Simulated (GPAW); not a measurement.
Computed results, one entry a study.

**Quasiparticle gap of LiF (P6_3mc) in GPAW**

Symmetry: P6_3mc, No. 186, hexagonal system. The conventional cell has a = 3.061 Å, b = 3.061 Å, c = 4.807 Å, α = 90.00°, β = 90.00°, γ = 120.00°. Li has 4 F at 1.85 to 1.86 Å nearest. Nearest to F lie 4 Li at 1.85 to 1.86 Å. Farther neighbours and most contacts between anions are not listed.

```xyz
4
Lattice="3.0609 0.0000 0.0000 -1.5305 2.6509 0.0000 0.0000 0.0000 4.8073" Properties=species:S:1:pos:R:3 pbc="T T T"
Li    0.0000    1.7672    1.8323
Li    1.5305    0.8836    4.2360
F     0.0000    1.7672    4.7777
F     1.5305    0.8836    2.3741
```

- method: DFT, LDA, plane waves, PAW (and 1 further level or step)
- program: GPAW 26.7.0
- settings of one run: cutoff 600 eV, GPAW PAW setups 1.2.1 data release, 3×3×4 k-mesh, nbands 98
- cost: 4 runs, 34 s in all on 4 MPI ranks of Intel Xeon Platinum 8375C at 2.90GHz (Ice Lake), shared host (the runs of this entry)
- notes: The cell and positions are those that the Materials Project relaxed with its own functionals (PBE, PBE+U or r2SCAN), kept fixed. This is not the form that LiF usually takes at ambient conditions. Bands and cutoff are finite, so the gap is not at the basis limit. The miss can reach some tenths of an eV and take either sign; the mesh is an error of its own. The 3×3×4 mesh is coarse for this cell, which bears on the long-range parts of exchange and screening.
- LDA gap: 7.56 eV, direct
- G0W0 gap on the mesh: 11.94 eV
- GW settings: 3×3×4 mesh, 88 bands, screening to 100 eV, Godby-Needs plasmon pole
- known limits: not at the basis limit; coarse k mesh

G0W0 moves the gap on the mesh from 7.56 eV to 11.94 eV (+4.38 eV), with Z of 0.82 and 0.90 at the edges. Only 1 of the mesh's irreducible points was corrected, so a valley elsewhere could overtake.

[Paths, hosts, dates, memory and timing lines, banners, echoed tables and standing remarks are left out of the program output.]

[Logs are printed without paths, hosts, clocks, repeated set-up lines and the standing remarks that a program may print on its own settings, such as how far it seeks lower states.]

[Runs of the session that timed out or met a known fault of the program may be left out.]

[Hosts, paths, dates, database ids (printed as entryN), source tags and the programs' standing remarks are cut or masked in the printed files.]
